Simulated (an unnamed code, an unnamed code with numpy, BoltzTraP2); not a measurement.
# Carriers in SrAlSiH, part 3 of 3

Aim: where do the bands of SrAlSiH have their extrema, how heavy are electrons and holes, and what Seebeck coefficient follows?

unnamed code; DFT LDA, scalar-relativistic, plane waves, PAW.

So far. Step 5 (Bands over the whole zone): The path shows an indirect gap of 0.41 eV (valence top at A, conduction bottom between L and M). The least direct gap is 1.39 eV. Step 8 (Effective masses): The refined gap is 0.361 eV, 64 meV under the value on the ground-state mesh, which misses an extremum.

### Step 9. Transport from the interpolated bands

Boltzmann transport with one relaxation time: doping only moves the chemical potential, and τ drops out of the Seebeck and Hall coefficients.

This step: DFT LDA, scalar-relativistic, plane waves, PAW (unnamed code with numpy post-processing).

This step gave:

```
hole density-of-states mass at 300 K     : 0.4 m_e, all valleys
electron density-of-states mass at 300 K : 1.09 m_e, all valleys; rough where light
gap used                                 : 0.3615 eV
```

Rigid bands, constant relaxation time; rows that the mesh does not resolve are left out; y agrees with x. Transport, by row, the first 40 of 48 rows:

```csv
T (K),"doping (cm^-3, + holes)",mu - E_VBM (eV),S x (uV/K),S z (uV/K),sigma/tau x (1/(Ω m s)),sigma/tau z (1/(Ω m s)),kappa_e/tau x (W/(m K s)),kappa_e/tau z (W/(m K s)),S² sigma/tau x (W/(m K² s)),S² sigma/tau z (W/(m K² s)),"R_H, B along z (cm³/C)",Lorenz number (1e-8 V²/K²),conductivity mass (m_e),minority/majority carriers,mean S with tau ~ 1/DOS (uV/K)
300,-1.00e21,0.6144,-37.4,-44.9,9.70e19,2.19e19,6.76e14,1.63e14,1.36e11,4.42e10,-0.00424,2.34,0.391,3.00e-13,-23.5
300,-3.00e20,0.481,-88,-72.8,3.40e19,8.05e18,2.16e14,5.43e13,2.64e11,4.27e10,-0.0142,2.13,0.333,1.80e-10,-54.9
300,-1.00e20,0.4178,-148.9,-125.2,1.24e19,3.52e18,7.69e13,2.03e13,2.74e11,5.51e10,-0.0423,2.05,0.299,6.10e-9,-88.1
300,-3.00e19,0.3708,-232.6,-209.9,3.87e18,1.21e18,2.34e13,6.29e12,2.09e11,5.32e10,-0.14,1.98,0.284,1.20e-7,-166
300,-1.00e19,0.3372,-320.4,-298.5,1.31e18,4.19e17,7.77e12,2.10e12,1.34e11,3.74e10,-0.42,1.94,0.279,1.40e-6,-252.8
300,-3.00e18,0.3042,-421.6,-400.1,3.94e17,1.28e17,2.33e12,6.34e11,7.00e10,2.04e10,-1.4,1.93,0.277,1.60e-5,-353.6
300,-1.00e18,0.2752,-515.5,-493.8,1.31e17,4.28e16,7.83e11,2.17e11,3.49e10,1.04e10,-4.2,1.95,0.277,1.50e-4,-446.8
300,-1.00e17,0.2158,-699.4,-661.1,1.34e16,4.43e15,1.65e11,8.49e10,6.58e9,1.94e9,-40.5,4.42,0.274,0.015,-575.6
300,1.00e17,0.1068,534.5,545.8,7.33e15,5.59e15,2.01e11,7.97e10,2.09e9,1.67e9,56.2,7.93,0.424,0.015,500.5
300,1.00e18,0.0464,382.8,368.6,7.01e16,5.40e16,4.37e11,2.97e11,1.03e10,7.34e9,6.23,2.01,0.435,1.50e-4,312.3
300,3.00e18,0.0155,291.9,277.5,2.09e17,1.60e17,1.27e12,8.77e11,1.78e10,1.23e10,2.08,1.98,0.439,1.50e-5,222.3
300,1.00e19,-0.0241,198.7,184.3,6.84e17,5.07e17,4.28e12,2.91e12,2.70e10,1.72e10,0.621,2.04,0.451,9.50e-7,133.5
300,3.00e19,-0.0736,127.7,113.9,1.98e18,1.37e18,1.30e13,8.55e12,3.24e10,1.78e10,0.206,2.16,0.475,4.60e-8,73.2
300,1.00e20,-0.1612,72.1,61.5,6.25e18,3.74e18,4.31e13,2.57e13,3.25e10,1.41e10,0.0606,2.3,0.521,4.70e-10,32.2
300,3.00e20,-0.2946,40.7,38.5,1.67e19,8.82e18,1.19e14,6.46e13,2.76e10,1.31e10,0.0187,2.39,0.601,9.00e-13,12
300,1.00e21,-0.5195,28.8,33.7,4.27e19,2.51e19,3.26e14,1.91e14,3.55e10,2.85e10,0.00497,2.54,0.765,4.50e-17,-3.7
600,-1.00e21,0.6059,-73.7,-98.3,9.40e19,2.30e19,1.19e15,3.78e14,5.10e11,2.23e11,-0.00424,2.18,0.4,1.70e-7,-45
600,-3.00e20,0.4603,-147.4,-144.1,3.21e19,7.66e18,3.60e14,1.07e14,6.98e11,1.59e11,-0.0143,1.92,0.353,9.50e-6,-104.7
600,-1.00e20,0.3772,-228.7,-214.7,1.13e19,2.89e18,1.23e14,3.63e13,5.91e11,1.33e11,-0.0428,1.84,0.332,1.40e-4,-170.8
600,-3.00e19,0.305,-325.1,-306.2,3.48e18,9.27e17,3.96e13,1.24e13,3.68e11,8.69e10,-0.142,1.94,0.322,0.0019,-256.8
600,-1.00e19,0.246,-407.2,-374.9,1.20e18,3.27e17,2.05e13,8.54e12,1.99e11,4.60e10,-0.409,3.03,0.316,0.018,-302.9
600,-3.00e18,0.1902,-427.5,-315.6,4.46e17,1.34e17,2.58e13,1.34e13,8.15e10,1.34e10,-0.966,10.6,-,0.15,-149.9
600,-1.00e18,0.1594,-334.6,-131.5,2.90e17,1.03e17,3.55e13,1.66e13,3.24e10,1.79e9,-1.07,21.4,-,0.49,57.2
600,-1.00e17,0.1425,-228.3,2.9,2.50e17,1.02e17,4.02e13,1.67e13,1.30e10,841000,-0.778,26.9,-,0.93,155.8
600,1.00e17,0.1387,-199,32.9,2.44e17,1.03e17,4.09e13,1.65e13,9.68e9,1.12e8,-0.671,27.7,-,0.93,173.8
600,1.00e18,0.1216,-58.8,149.7,2.36e17,1.14e17,4.20e13,1.50e13,8.16e8,2.56e9,-0.0893,28.1,-,0.49,231.8
600,3.00e18,0.0899,163.5,267.1,2.87e17,1.68e17,3.52e13,1.11e13,7.67e9,1.20e10,0.734,18.3,-,0.15,263.7
600,1.00e19,0.0302,266,265.8,6.71e17,4.36e17,2.08e13,8.25e12,4.75e10,3.08e10,0.549,4.67,0.483,0.016,214.1
600,3.00e19,-0.0392,209.2,194.1,1.90e18,1.21e18,2.72e13,1.54e13,8.31e10,4.55e10,0.201,2.33,0.508,0.0014,139.2
600,1.00e20,-0.1413,133,121,6.00e18,3.51e18,7.85e13,4.70e13,1.06e11,5.14e10,0.0597,2.19,0.545,5.80e-5,70.1
600,3.00e20,-0.2808,81.1,80.9,1.61e19,8.71e18,2.25e14,1.33e14,1.06e11,5.69e10,0.0187,2.37,0.619,1.30e-6,27.8
600,1.00e21,-0.5038,60.6,74.3,4.28e19,2.54e19,6.85e14,4.46e14,1.57e11,1.40e11,0.00566,2.73,0.762,5.30e-9,-1.2
900,-1.00e21,0.5887,-106.2,-147.8,8.96e19,2.49e19,1.59e15,6.03e14,1.01e12,5.44e11,-0.00426,2.06,0.414,2.20e-5,-67.5
900,-3.00e20,0.4259,-189.5,-207.9,3.01e19,7.62e18,4.85e14,1.83e14,1.08e12,3.29e11,-0.0144,1.89,0.374,6.10e-4,-141.2
900,-1.00e20,0.3199,-273.2,-277.7,1.05e19,2.72e18,1.90e14,7.77e13,7.87e11,2.09e11,-0.0424,2.14,0.358,0.0071,-206.2
900,-3.00e19,0.2244,-336.8,-299.2,3.58e18,9.78e17,1.46e14,7.39e13,4.06e11,8.76e10,-0.118,5.01,-,0.075,-183.8
900,-1.00e19,0.1637,-297.8,-174.3,1.93e18,6.13e17,2.02e14,9.80e13,1.71e11,1.86e10,-0.169,12.5,-,0.34,-25.2
900,-3.00e18,0.1344,-222.8,-59.1,1.56e18,5.67e17,2.36e14,1.03e14,7.77e10,1.98e9,-0.143,17.3,-,0.71,65.6
900,-1.00e18,0.1254,-191.7,-21.7,1.50e18,5.68e17,2.44e14,1.03e14,5.50e10,2.66e8,-0.123,18.4,-,0.89,89.1
900,-1.00e17,0.1214,-176.4,-4.9,1.47e18,5.70e17,2.47e14,1.02e14,4.58e10,13600000,-0.113,18.8,-,0.99,98.8
```

Mean of the diagonal. Seebeck coefficient against p-type doping:

```csv
p-type doping (cm^-3),300 K (μV/K),600 K (μV/K),900 K (μV/K)
1.0e17,538,-122,-116
1.0e18,378,10.7,-99.6
3.0e18,287,198,-63.2
1.0e19,194,266,52.5
3.0e19,123,204,188
1.0e20,68.6,129,177
3.0e20,40,81,126
1.0e21,30.4,65.2,103
```

The density of states by energy, zero at the valence-band maximum; read off at these points:

```csv
energy (eV),density of states (states/eV/cell)
-1.50,2.56
-1.40,2.78
-1.30,2.48
-1.20,2.68
-1.10,2.81
-1.00,2.88
-0.90,3.35
-0.86,3.65
-0.80,1.67
-0.70,0.751
-0.60,0.508
-0.50,0.307
-0.40,0.212
-0.30,0.124
-0.20,0.083
-0.10,0.044
0.00,0.004
0.10,0
0.20,0
0.30,0
0.40,0.12
0.50,0.38
0.60,0.390
0.70,0.491
0.80,0.752
0.90,0.952
1.00,1.01
1.10,1.04
1.20,1.19
1.30,1.22
1.40,1.33
1.50,1.42
1.60,1.65
1.70,1.78
1.80,2.09
```

The hot, lightly doped rows show conduction by both carriers. Its onset is set by the gap, which a semilocal level does not get right.

Settings: bands on 18×18×12 points, 2237 star functions (5 a point), sums on 90×90×70; no shift of the gap.

The thermal density-of-states mass of electrons, 1.1 mₑ, agrees with 1.0 mₑ from the curvature and the valley count.

### Step 10. The same bands in BoltzTraP2

A public code on the same bands checks the own sums.

This step: DFT LDA, scalar-relativistic, plane waves, PAW; rigid bands, constant relaxation time (BoltzTraP2 26.3.1).

Command:

```bash
$ btp2 -vv -n 2 interpolate -m 5 -e -0.1 -E 0.1 boltztrap.boltztrap
$ btp2 -vv -n 2 integrate interpolation.bt2 250:800:250
```

Numbers of over 12 decimals in the logs are rounded to 6 here.

The log of the run:

```text
[... loader messages cut ...]
INFO    │ successfully loaded a VASP calculation
INFO    │ Fermi energy: 0.280632
INFO    │ Number of independent second-order linear response tensors: 2
INFO    │ Nvalence (before BANDANA) = 18.0
INFO    │ BANDANA output
INFO    │ 6 0.116148 0.254620 True
INFO    │ 7 0.146269 0.254620 True
INFO    │ 8 0.209861 0.273787 True
INFO    │ 9 0.287490 0.375832 True
INFO    │ 10 0.326148 0.430824 True
INFO    │ 11 0.342611 0.452546 True
INFO    │ 12 0.363447 0.465551 True
INFO    │ 13 0.363447 0.494178 True
INFO    │ Nvalence (after BANDANA chops off low and high lying bands) = 6.0
INFO    │ there are 394 irreducible k points in the input
INFO    │ 1970 irreducible k points have been requested
INFO    │ 12 unique rotations
INFO    │ 23640 total k points in the sphere
INFO    │ 2118 irreducible k points have been generated
INFO    │ the interpolation took 0.325 s
INFO    │ about to save the results to <dir>
INFO    │ saving the results took 0.0739 s
INFO    │ successfully loaded a BT2 calculation
INFO    │ Fermi energy: 0.280632
INFO    │ sucessfully loaded interpolation.bt2
INFO    │ rebuilding the bands took 0.464 s
INFO    │ computing the DOS took 0.152 s
INFO    │ smoothing the DOS took 0.0005 s
INFO    │ Temperatures: [250. 500. 750.]
INFO    │ Fermi level from DFT: 0.280632
INFO    │ Refined Fermi level: 0.280476
INFO    │ Intrinsic chemical potential for each T: [0.2804762  0.2804762  0.27858646]
INFO    │ Chemical potentials: [0.13791395 0.13830941 0.13870486 0.13910032 0.13949578 0.13989124
INFO    │  ...
INFO    │ computing the FD moments took 0.201 s
INFO    │ trace output file: interpolation.trace
INFO    │ conductivity/seebeck output file: interpolation.condtens
INFO    │ Hall coefficient output file: interpolation.halltens
INFO    │ JSON output file: interpolation.btj
```

Run time: 4.2 s. Hardware: 2 threads of Intel Xeon 6975P-C (Granite Rapids), shared host; peak memory 0.56 GiB.

Resolved: 1.6 or more steps of the interpolation mesh to the thermal or Fermi wavevector, and some 400 points in the thermal shell; interpolated between the rows of .condtens and .halltens to the stated doping; y agrees with x. Transport, by row:

```csv
T (K),"doping (cm^-3, + holes)",mu - E_VBM (eV),S x (uV/K),S z (uV/K),sigma/tau x (1/(Ω m s)),sigma/tau z (1/(Ω m s)),kappa_e/tau x (W/(m K s)),kappa_e/tau z (W/(m K s)),"R_H xyz, B along z (cm³/C)",resolved by the mesh
250,-1.00e21,0.6153,-32.7,-42.8,8.98e19,2.09e19,6.10e14,1.40e14,-0.00476,no
250,-3.00e20,0.4835,-92.4,-60.6,3.18e19,8.08e18,1.94e14,4.67e13,-0.0156,no
250,-1.00e20,0.4223,-109.7,-109.9,1.30e19,3.61e18,7.10e13,1.72e13,-0.0403,no
250,-3.00e19,0.3794,-207.6,-188.9,4.32e18,1.25e18,1.69e13,5.84e12,-0.124,no
250,-1.00e19,0.3496,-309.2,-269.2,1.36e18,4.44e17,4.95e12,2.08e12,-0.407,no
250,-1.00e18,0.297,-512,-460.2,1.30e17,4.62e16,4.65e11,2.12e11,-4.39,no
250,1.00e18,0.0305,364.4,336.3,7.32e16,6.23e16,3.29e11,2.53e11,6.03,no
250,1.00e19,-0.0304,176.7,150.8,7.15e17,5.42e17,3.49e12,2.68e12,0.601,no
250,3.00e19,-0.0767,107.2,102.3,1.99e18,1.34e18,1.17e13,7.34e12,0.206,no
250,1.00e20,-0.1626,52.6,61.7,5.95e18,3.84e18,3.97e13,2.01e13,0.0629,no
250,3.00e20,-0.2961,43.8,22.6,1.71e19,8.86e18,9.73e13,5.59e13,0.0187,no
250,1.00e21,-0.5216,28.4,24.9,4.29e19,2.64e19,2.62e14,1.45e14,0.00487,yes
500,-1.00e21,0.6096,-62.7,-81.5,9.40e19,2.25e19,1.06e15,2.99e14,-0.00431,no
500,-3.00e20,0.4689,-132.8,-122,3.26e19,7.73e18,3.12e14,8.63e13,-0.0143,no
500,-1.00e20,0.393,-205,-189.7,1.17e19,3.00e18,1.13e14,2.95e13,-0.0425,no
500,-3.00e19,0.33,-299.7,-281.3,3.64e18,9.77e17,3.38e13,9.24e12,-0.139,no
500,-1.00e19,0.2794,-391,-368.4,1.23e18,3.36e17,1.21e13,3.77e12,-0.416,no
500,-1.00e18,0.1864,-475.6,-339,1.61e17,5.03e16,9.93e12,5.35e12,-2.71,no
500,1.00e18,0.1081,173.9,303.2,1.06e17,6.35e16,1.38e13,4.41e12,1.83,no
500,1.00e19,0.0096,264.6,248.1,6.68e17,4.50e17,8.50e12,4.81e12,0.601,yes
500,3.00e19,-0.0528,186.1,171.3,1.94e18,1.24e18,2.07e13,1.27e13,0.203,no
500,1.00e20,-0.1493,114.1,102.7,6.05e18,3.58e18,6.78e13,3.93e13,0.0605,no
500,3.00e20,-0.2863,67.7,66,1.64e19,8.78e18,1.88e14,1.08e14,0.0185,yes
500,1.00e21,-0.5106,50.8,60.2,4.26e19,2.52e19,5.63e14,3.46e14,0.00547,yes
750,-1.00e21,0.5983,-90.8,-125.2,9.18e19,2.40e19,1.41e15,4.94e14,-0.00426,no
750,-3.00e20,0.4447,-170.5,-178.4,3.11e19,7.56e18,4.21e14,1.42e14,-0.0143,no
750,-1.00e20,0.3503,-254.1,-251.7,1.09e19,2.73e18,1.49e14,5.04e13,-0.0427,yes
750,-3.00e19,0.2648,-343.8,-326.5,3.42e18,8.86e17,6.57e13,2.74e13,-0.136,yes
750,-1.00e19,0.199,-374.6,-294.7,1.37e18,3.86e17,7.26e13,3.65e13,-0.307,no
750,-1.00e18,0.1406,-238.5,-46.7,7.45e17,2.75e17,1.10e14,4.67e13,-0.3,no
750,1.00e18,0.1222,-144.9,52.4,6.83e17,2.84e17,1.18e14,4.51e13,-0.17,no
750,1.00e19,0.0595,155.1,230.6,8.58e17,4.83e17,9.53e13,3.02e13,0.263,yes
750,3.00e19,-0.0148,218.3,218.5,1.91e18,1.15e18,6.24e13,2.67e13,0.182,yes
750,1.00e20,-0.1255,158.3,150.1,5.84e18,3.38e18,1.02e14,6.08e13,0.0591,yes
750,3.00e20,-0.2694,102,105,1.58e19,8.64e18,2.80e14,1.75e14,0.0187,yes
750,1.00e21,-0.4912,77.4,98.1,4.23e19,2.55e19,8.61e14,6.04e14,0.00605,yes
```

### Step 11. Summary of results

* gap: 0.361 eV, indirect
* valence-band maximum: A
* conduction-band minimum: k = (0, 0.45, 0.19)
* electron masses (mₑ): 0.122, 0.376, 0.606
* electron valleys: 6
* hole masses (mₑ): 0.388, 0.388, 0.413
* Seebeck coefficient at 300 K, n-type 1e19 cm⁻³ (x, y, z): -320, -320, -298 µV/K
* Seebeck coefficient at 300 K, p-type 1e19 cm⁻³ (x, y, z): 199, 199, 184 µV/K

SrAlSiH has an indirect gap of 0.36 eV at this level, from A to k = (0, 0.45, 0.19), with conductivity masses of 0.24 mₑ (from the curvature) for electrons and 0.40 mₑ for holes. The conduction valley is strongly anisotropic: its heaviest mass is 5.0 times its lightest. At 1e20 cm⁻³ and 300 K the power factor over τ is larger for electrons, by a factor of 7.6; equal relaxation times are assumed, which favours heavy bands. At low doping and high temperature, carriers excited across this gap cut the Seebeck coefficient and raise the Lorenz number. Semilocal functionals usually give gaps that are too small, and light masses that are too light along with them. Spin–orbit coupling is left out, which can shift and split bands of the heavier elements.

[Launcher and loader lines and one remark on files are left out of these logs.]

[Logs are printed without paths, hosts, clocks, repeated set-up lines and the standing remarks that a program may print on its own settings, such as how far it seeks lower states.]

[Hosts, paths, dates, database ids (printed as entryN), source tags and the programs' standing remarks are cut or masked in the printed files.]
